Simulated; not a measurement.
# Formation energy and levels of the substitutional impurity I_F in MgF2 (P4_2/mnm)

Aim: at which Fermi levels does I_F in MgF2 (P4_2/mnm) change its charge? The model is a cell of 72 host atoms with 1 F taken out and 1 I put in.

Method: place-levels on PBEsol runs: charge-transition levels and formation energies with image-charge correction and potential alignment at the atomic sites; PAW set soft_1.

## 1. Set-up

The cell holds 72 atoms: 24 Mg, 47 F and 1 I. Its edges and angles: a = 9.279 Å, b = 9.279 Å, c = 9.191 Å, α = 90.0°, β = 90.0°, γ = 90.0°. It derives from MgF2 (space group P4_2/mnm). Nearest the centre at fractional (0.402, 0.598, 0.500): I28 at 0.00 Å, Mg25 at 1.99 Å, Mg62 at 2.00 Å, Mg68 at 2.00 Å, F48 at 2.58 Å, F29 at 2.82 Å, F15 at 2.82 Å, F35 at 2.82 Å.

The host's dielectric constants go in as inputs: (2.03, 2.03, 2.06) for the electrons alone, (5.73, 5.73, 4.84) with the ions, from a response run on this crystal (DFPT, PBEsol) at that run's own cell.

The cell's shortest repeat is 9.2 Å.

## 2. Charge states

Levels follow from differences of total energies between charge states, each relaxed by itself.

Random displacements of about 0.05 Å break the site symmetry at the start, so that the relaxation can reach a distorted minimum if there is one. Forces are taken at one point at (¼, ¼, ¼). The cell holds 1 electron more than the neutral one, with a uniform background that keeps it neutral on the whole. The electron count is odd, so at least one spin is unpaired; this run locks the moment at 1 μB.

The sampling was tested on the host first: at the k-points planned (1x1x1 shifted 0.25 0.25 0.25) its energy lies 0.000 eV an atom from the dense-mesh value, under the bound of 0.02 eV set for this test; that bounds the host's error, not the defect's.

One state's input; the others differ in charge, spin, start and seed, and in occupations where the table says so.

Contents of qm1_M1.relax/input.yaml:

```yaml
crystal:
  lattice:
    - [9.27873723, 0.0, 0.0]
    - [0.0, 9.27873723, 0.0]
    - [0.0, 0.0, 9.19092355]
  atoms:
    - { symbol: Mg, position: [0.25, 0.25, 0.16666667] }
    - { symbol: Mg, position: [0.0, 0.0, 0.0] }
[... 4 atom lines left out ...]
    - { symbol: Mg, position: [0.25, 0.25, 0.5] }
[... 1 atom line left out ...]
    - { symbol: F, position: [0.34826869, 0.34826869, 0.33333333] }
[... 2 atom lines left out ...]
    - { symbol: F, position: [0.09826869, 0.40173131, 0.5] }
[... 2 atom lines left out ...]
    - { symbol: F, position: [0.34826869, 0.34826869, 0.66666667] }
[... 3 atom lines left out ...]
    - { symbol: Mg, position: [0.25, 0.75, 0.16666667] }
[... 2 atom lines left out ...]
    - { symbol: F, position: [0.40173131, 0.59826869, 0.16666667] }
[... 2 atom lines left out ...]
    - { symbol: Mg, position: [0.25, 0.75, 0.5] }
[... 1 atom line left out ...]
    - { symbol: F, position: [0.34826869, 0.84826869, 0.33333333] }
    - { symbol: I, position: [0.40173131, 0.59826869, 0.5] }
    - { symbol: F, position: [0.15173131, 0.65173131, 0.33333333] }
[... 3 atom lines left out ...]
    - { symbol: F, position: [0.34826869, 0.84826869, 0.66666667] }
    - { symbol: F, position: [0.40173131, 0.59826869, 0.83333333] }
    - { symbol: F, position: [0.15173131, 0.65173131, 0.66666667] }
[... 12 atom lines left out ...]
    - { symbol: F, position: [0.59826869, 0.40173131, 0.5] }
[... 12 atom lines left out ...]
    - { symbol: Mg, position: [0.75, 0.75, 0.5] }
    - { symbol: Mg, position: [0.5, 0.5, 0.33333333] }
[... 2 atom lines left out ...]
    - { symbol: F, position: [0.65173131, 0.65173131, 0.33333333] }
    - { symbol: F, position: [0.59826869, 0.90173131, 0.5] }
[... 1 atom line left out ...]
    - { symbol: Mg, position: [0.5, 0.5, 0.66666667] }
[... 2 atom lines left out ...]
    - { symbol: F, position: [0.65173131, 0.65173131, 0.66666667] }
    - { symbol: F, position: [0.59826869, 0.90173131, 0.83333333] }
  host:
    repeats: [2, 2, 3]
    atoms:
      - { symbol: Mg, position: [0.5, 0.5, 0.5] }
      - { symbol: Mg, position: [0.0, 0.0, 0.0] }
      - { symbol: F, position: [0.69653738, 0.69653738, 0.0] }
      - { symbol: F, position: [0.80346262, 0.19653738, 0.5] }
      - { symbol: F, position: [0.30346262, 0.30346262, 0.0] }
      - { symbol: F, position: [0.19653738, 0.80346262, 0.5] }
total_charge: -1
basis:
  ecutwfc: 420
  xc_grid: 2
hamiltonian:
  xc: pbesol
  pseudopotentials: { kind: paw, paw: { folder: soft_1 }, xc_functional: pbe }
kpoints:
  mp_grid: { grid: [1, 1, 1], shift: [0.25, 0.25, 0.25] }
magnetization:
  spin_polarized: true
  initial_magnetization: 1
  spin_locking: { lock_magnetization: hard }
scf:
  occupations: { method: fixed }
  max_iter: 100
output:
  forces: true
  charged_corrections:
    epsilon: [2.03, 2.03, 2.06]
    static_epsilon: [5.73, 5.73, 4.84]
    defect_position: [0.401731, 0.598269, 0.5]
relax:
  f_tol: 0.02
  max_steps: 80
  random_displacement: { amplitude: 0.05, seed: 9943 }
checkpoint:
  write: "../qm1_M1.relax.run"
  compress: false
  write_wavefunctions: true
  write_every: 100000
```

The run is started by

```bash
dft run input.yaml --threads 4 --pin off --max-ram 7536MiB --backend cpu --events-out ev --progress --plain --runs-dir out
```

The relaxed structure is kept and the sampling changed to a 2×2×2 shifted mesh.

The run of this state that the levels use, under PBEsol:

Contents of qm1_M1.point/input.yaml:

```yaml
crystal:
  checkpoint: "../qm1_M1.relax.run"
  host: checkpoint
total_charge: -1
basis:
  ecutwfc: 420
  xc_grid: 2
hamiltonian:
  xc: pbesol
  pseudopotentials: { kind: paw, paw: { folder: soft_1 }, xc_functional: pbe }
kpoints:
  mp_grid: { grid: [2, 2, 2], shift: [0.5, 0.5, 0.5] }
magnetization:
  spin_polarized: true
  initial_magnetization: 1
  spin_locking: { lock_magnetization: hard }
scf:
  occupations: { method: fermi_dirac, width: 0.01 }
  max_iter: 100
output:
  forces: true
  eigenvalues: true
  charged_corrections:
    epsilon: [2.03, 2.03, 2.06]
    static_epsilon: [5.73, 5.73, 4.84]
    defect_position: [0.401731, 0.598269, 0.5]
  eigenstates: { localisation: true }
  populations: true
  efg: {}
  band_densities: [{ bands: [v1, v1] }, { bands: [c1, c1] }]
  write_density: true
  write_potential: true
  volumetric_format: npy
checkpoint:
  read: "../qm1_M1.relax.run"
  write: "../qm1_M1.point.run"
  compress: false
  write_wavefunctions: false
  write_every: 100000
```

Relaxations under PBEsol at one point at (¼, ¼, ¼); times on 4 threads of Arm Neoverse V2, shared host:

| charge | moment (μB) | occupations | outcome | steps | largest displacement against the far atoms (Å) | time |
| --- | --- | --- | --- | --- | --- | --- |
| −1 | 1 | fixed | converged | 9 | 0.58 | 3.1 min |
| 0 | 0 | fixed | converged | 7 | 0.59 | 85 s |
| +1 | 1 | fixed | converged | 16 | 0.60 | 5.8 min |

Single points under PBEsol at a 2×2×2 shifted mesh; times on 4 threads of Arm Neoverse V2, shared host:

| charge | moment (μB) | occupations | outcome | time |
| --- | --- | --- | --- | --- |
| −1 | 1 | fermi-dirac | converged | 3.1 min |
| 0 | 0 | fermi-dirac | converged | 70 s |
| +1 | 1 | fermi-dirac | converged | 2.7 min |

Distances (Å) from I28 to the nearest atoms after relaxation with PBEsol:

| charge | moment (μB) | 1. | 2. | 3. | 4. | 5. | 6. |
| --- | --- | --- | --- | --- | --- | --- | --- |
| −1 | 1 | Mg 2.47 | Mg 2.55 | Mg 2.55 | F 2.86 | F 2.86 | F 2.86 |
| 0 | 0 | Mg 2.46 | Mg 2.55 | Mg 2.55 | F 2.85 | F 2.85 | F 2.86 |
| +1 | 1 | Mg 2.47 | Mg 2.56 | Mg 2.56 | F 2.86 | F 2.86 | F 2.87 |

## 3. Levels against the band edges, PBEsol

A charged cell interacts with its images and the background, and its potential has another zero than the host's. place-levels removes the first by a point-charge model, screened by the static dielectric constant since the ions have relaxed around the charge, and the second by comparing potentials at atoms far from the defect.

The host is a run of the defect-free crystal in the same cutoffs, grids and k-points, so that basis and sampling errors cancel in part in the differences. Its band edges come from a run of the primitive cell that searches the zone for them. The host is run in a cell of 18 atoms on a matching mesh. Chemical potentials are energies per atom of F (F2 molecule) and I (solid I2 (Cmce)), run with the same functional and cutoff.

Contents of levels.point.yaml:

```yaml
host:
  run: host.point.run
  levels_from: { run: edges.point.run }
states: [qm1_M1.point.run, q0.point.run, qp1_M1.point.run]
geometry_from:
  qm1_M1.point.run: qm1_M1.relax.run
  q0.point.run: q0.relax.run
  qp1_M1.point.run: qp1_M1.relax.run
  host.point.run: host.relax.run
chemical_potentials:
  F:
    energy: -797.650638
    dataset: "<sha256 of the dataset>"
  I:
    energy: -7432.38568
    dataset: "<sha256 of the dataset>"
epsilon: [2.03, 2.03, 2.06]
static_epsilon: [5.73, 5.73, 4.84]
vertical:
  - { from: qm1_M1.point.run, to: qm1_M1.point_neutral.run }
  - { from: qp1_M1.point.run, to: qp1_M1.point_neutral.run }
```

The run is started by

```bash
dft place-levels levels.point.yaml -- --threads 4 --pin off --max-ram 7536MiB
```

Numbers of over 12 decimals in the logs are rounded to 6 here.

The log of the run:

```text
[... repeated set-up lines and file paths are left out, and long positions are rounded to six places ...]
(+1/0) 1.810 eV above the valence edge, 5.078 eV under the conduction edge
(0/-1) 6.935 eV above the valence edge (+7.794 eV without the band-filling correction), in the conduction band
formation energy of charge +1: +5.859 eV with the Fermi level at the valence edge
formation energy of charge 0: +7.668 eV with the Fermi level at the valence edge
formation energy of charge -1: +14.603 eV with the Fermi level at the valence edge
vertical -1 to 0: no energy, since no alignment is typed
  the change from vertical[0].from (qm1_M1.point.run) to vertical[0].to (qm1_M1.point_neutral.run): by its potential at epsilon [2.03, 2.03, 2.06] it stands at 0.865 0.180 0.490, with an rms radius of about 6.7 Å (3.7 3.5 4.4 Å across the planes of the cell's [...]
vertical +1 to 0: no energy, since no alignment is typed
  the change from vertical[1].from (qp1_M1.point.run) to vertical[1].to (qp1_M1.point_neutral.run): by its potential at epsilon [2.03, 2.03, 2.06] it stands at 0.372 0.587 0.500, with an rms radius of about 1.8 Å (1.1 1.2 0.8 Å across the planes of the cell's [...]
  edges by pbesol of host.levels_from (edges.point.run), its mesh sampled to repeats of 27.57 Å (the valence edge +0.099 eV and the conduction edge -0.585 eV from those of the host's own run), gap 6.887 eV; the host is sampled to repeats of 26.12 Å
  the defect's cells are sampled to repeats of 26.12 Å, like sampling
  charge +1: -91061.8536 eV with its correction of +0.849 eV, at epsilon [5.73, 5.73, 4.84], aligned at sites: +0.4418 eV, mean over 39 atomic sites at or beyond 4.60 Å from the defect at [0.4017, 0.5983, 0.5000], with +0.000000 for the charge's moments and [...]
  charge 0: +0.000 eV for its dipole among its images, +0.000 omitted
  charge -1: -91047.8404 eV with its correction of -0.209 eV, at epsilon [5.73, 5.73, 4.84], aligned at sites: +0.6160 eV, mean over 39 atomic sites at or beyond 4.60 Å from the defect at [0.4017, 0.5983, 0.5000], with +0.000000 for the charge's moments and [...]
  of states[2] (qp1_M1.point.run): its displacements don't fall off away from the defect: farther atoms stand 0.096 Å off the host's places. [...]
  of states[1] (q0.point.run): its displacements don't fall off away from the defect: farther atoms stand 0.08 Å off the host's places. [...]
  of states[0] (qm1_M1.point.run): it parts from the run at its places by a charge that spreads by about 4.4 Å along one vector (1.6 Å or more is wide), by its potential at epsilon [2.03, 2.03, 2.06], taken for that of held ions (one typed too small widens [...]
  of vertical[0].from (qm1_M1.point.run): its displacements don't fall off away from the defect: farther atoms stand 0.082 Å off the host's places. [...]
  of vertical[0].to (qm1_M1.point_neutral.run): its displacements don't fall off away from the defect: farther atoms stand 0.082 Å off the host's places. [...]
  of vertical[1].from (qp1_M1.point.run): its displacements don't fall off away from the defect: farther atoms stand 0.096 Å off the host's places. [...]
  of vertical[1].to (qp1_M1.point_neutral.run): its displacements don't fall off away from the defect: farther atoms stand 0.096 Å off the host's places. [...]
```

Run time: 0.31 s. Hardware: 4 threads of Arm Neoverse V2, shared host.

Levels between the charges placed, in eV above the valence top:

|  | gap (eV) | (+1/0) | (0/−1) |
| --- | --- | --- | --- |
| PBEsol | 6.89 | 1.81 | 6.93 |

Corrections by state:

| charge | moment (μB) | image terms and alignment (eV) | band filling (eV) | ε used | over the lowest of its charge, as the program ranks them, band filling apart (eV) |
| --- | --- | --- | --- | --- | --- |
| +1 | 1.0 | 0.849 | - | principal values (4.84, 5.73, 5.73) | 0.000 |
| 0 | 0.0 | 0.000 | - | - | 0.000 |
| −1 | 1.0 | -0.209 | -0.859 | principal values (4.84, 5.73, 5.73) | 0.000 |

The charged structures listed were also run neutral, and place-levels reads from each pair, by the potential or the spins, how wide the charge is by which they differ; that can be the carrier of either run.

| charge | rms radius (Å) | spread where it is widest against the cell (Å) | wide from (Å) | reading |
| --- | --- | --- | --- | --- |
| +1 | 1.8 | 1.23 | 1.61 | narrow |
| −1 | 6.7 | 4.38 | 1.59 | wide |

The neutral runs of these pairs need not share the spin of the lowest neutral state, and very wide values only mean spread over the cell.

From the program's caveats on the states, each cut to its opening words:

- charge +1 (1 μB): its displacements don't fall off away from the defect: farther atoms stand 0.096 Å off the host's places
- charge +1 (1 μB): flagged: stability check not made
- charge 0: its displacements don't fall off away from the defect: farther atoms stand 0.08 Å off the host's places
- charge −1 (1 μB): it parts from the run at its places by a charge that spreads by about 4.4 Å along one vector (1.6 Å or more is wide), by its potential at epsilon [2.03, 2.03, [...]
- charge −1 (1 μB): a band-filling correction moves a carrier to the host's band edge, which changes its energy by -0.859 eV
- charge −1 (1 μB): its displacements don't fall off away from the defect: farther atoms stand 0.082 Å off the host's places

The host's formation energy from the elements is -3.531 eV per atom; it sets how far the chemical potentials can move.

Limit set by the element alone; other compounds of these elements are not counted. Chemical potentials from the elements' reference states: F 0.00 eV, Mg -10.59 eV, I 0.00 eV. Formation energy by charge state (F-rich; gap 6.89 eV):

| charge | at valence top (eV) | at conduction bottom (eV) | correction included (eV) |
| --- | --- | --- | --- |
| +1 | 5.86 | 12.75 | 0.85 |
| 0 | 7.67 | 7.67 | 0.00 |
| −1 | 14.60 | 7.72 | -1.07 |

```tsv
Fermi level (eV)	lowest formation energy (eV)
0.00	5.86
0.63	6.48
1.25	7.11
1.88	7.67
2.50	7.67
3.13	7.67
3.76	7.67
4.38	7.67
5.01	7.67
5.64	7.67
6.26	7.67
6.89	7.67
```

Limit set by the element alone; other compounds of these elements are not counted. Chemical potentials from the elements' reference states: Mg 0.00 eV, F -5.30 eV, I 0.00 eV. Formation energies (Mg-rich), with the Fermi level at the valence top and at the conduction bottom (gap 6.89 eV):

| charge | at valence top (eV) | at conduction bottom (eV) | correction included (eV) |
| --- | --- | --- | --- |
| +1 | 0.56 | 7.45 | 0.85 |
| 0 | 2.37 | 2.37 | 0.00 |
| −1 | 9.31 | 2.42 | -1.07 |

(Fermi level (eV), lowest formation energy (eV)): (0.00, 0.56), (0.63, 1.19), (1.25, 1.81), (1.88, 2.37), (2.50, 2.37), (3.13, 2.37), (3.76, 2.37), (4.38, 2.37), (5.01, 2.37), (5.64, 2.37), (6.26, 2.37), (6.89, 2.37)

## 4. Effect of the sampling

The relaxations' own energies give the levels at their sampling, for comparison.

Contents of levels.relax_mesh.yaml:

```yaml
host:
  run: host.relax.run
  levels_from: { run: edges.relax.run }
states: [qm1_M1.relax.run, q0.relax.run, qp1_M1.relax.run]
chemical_potentials:
  F:
    energy: -797.650638
    dataset: "<sha256 of the dataset>"
  I:
    energy: -7432.38568
    dataset: "<sha256 of the dataset>"
```

The run is started by

```bash
dft place-levels levels.relax_mesh.yaml -- --threads 4 --pin off --max-ram 7536MiB
```

The log of the run:

```text
(+1/0) 1.808 eV above the valence edge, 5.079 eV under the conduction edge
[...]
formation energy of charge +1: +5.860 eV with the Fermi level at the valence edge
formation energy of charge 0: +7.668 eV with the Fermi level at the valence edge
formation energy of charge -1: +14.602 eV with the Fermi level at the valence edge
  edges by pbesol of host.levels_from (edges.relax.run), its mesh sampled to repeats of 27.57 Å (the valence edge +0.099 eV and the conduction edge -0.585 eV from those of the host's own run), gap 6.887 eV; the host is sampled to repeats of 13.06 Å
[... the lines on each state left out ...]
```

Run time: 0.11 s. Hardware: 4 threads.

Levels between neighbouring charges, in eV above the valence top:

|  | gap (eV) | (+1/0) | (0/−1) |
| --- | --- | --- | --- |
| one point at (¼, ¼, ¼) | 6.89 | 1.81 | 6.93 |
| a 2×2×2 shifted mesh | 6.89 | 1.81 | 6.93 |

Going from one point at (¼, ¼, ¼) to a 2×2×2 shifted mesh moves the levels that carry no band-filling term by up to 0.00 eV and formation energies against the elements by up to 0.00 eV; band-filling terms, which differ between samplings, are in these energies.

## 5. Summary of results

```
gap of the host                                                          : 6.89 eV (PBEsol)
level (plus 1/0)                                                         : 1.81 eV above the valence top
level (0/minus 1)                                                        : 6.93 eV above the valence top, past the conduction bottom (7.79 eV above the valence top without the band-filling term)
lowest of the charges placed, just above the valence top (0.02 eV)       : +1
lowest of the charges placed, just below the conduction bottom (0.02 eV) : 0
lowest formation energy at mid-gap of the charges run, F-rich            : 7.67 eV
lowest formation energy at mid-gap of the charges run, Mg-rich           : 2.37 eV
```

Of the charges placed (−1, 0 and +1), the lowest changes at 1.81 eV (+1/0) above the valence top, in a gap of 6.89 eV. Charges above +1 were not placed, so these runs say nothing of levels that involve them. States placed: +1 at 1 μB; 0 at 0 μB; −1 at 1 μB. Other spin states or structures, where not listed, weren't placed. The program finds carriers beyond a band edge of the host and adds a band-filling term at charge −1 (-0.86 eV); steps to such a charge show no bound level, and a defect level inside a band would be read the same way. I is taken at its element; compounds, which aren't counted here, bound the chemical potentials and would shift these formation energies. Going from one point at (¼, ¼, ¼) to a 2×2×2 shifted mesh moves the levels that carry no band-filling term by up to 0.00 eV and formation energies against the elements by up to 0.00 eV; band-filling terms, which differ between samplings, are in these energies. Keep in mind: PBEsol makes the gap too small and tends to spread out bound carriers; where a gas molecule sets a chemical potential or the host's formation energy, its binding is uncorrected; spin–orbit coupling, which can matter with heavy atoms, is left out.

[Logs are printed without paths, hosts, clocks, repeated set-up lines and the standing remarks that a program may print on its own settings, such as how far it seeks lower states.]

[Hosts, paths, dates, database ids (printed as entryN), source tags and the programs' standing remarks are cut or masked in the printed files.]

[Where a table of states has a column of steps, it counts the stored structures, which are thinned; the runs took as many ionic steps or more.]

[A defect's name tells the site on which it was built; relaxed atoms can leave that site.]

[For some hosts the program warned that the k-mesh of the response run may be too coarse for force constants and the static dielectric constant; such warnings are not shown here.]
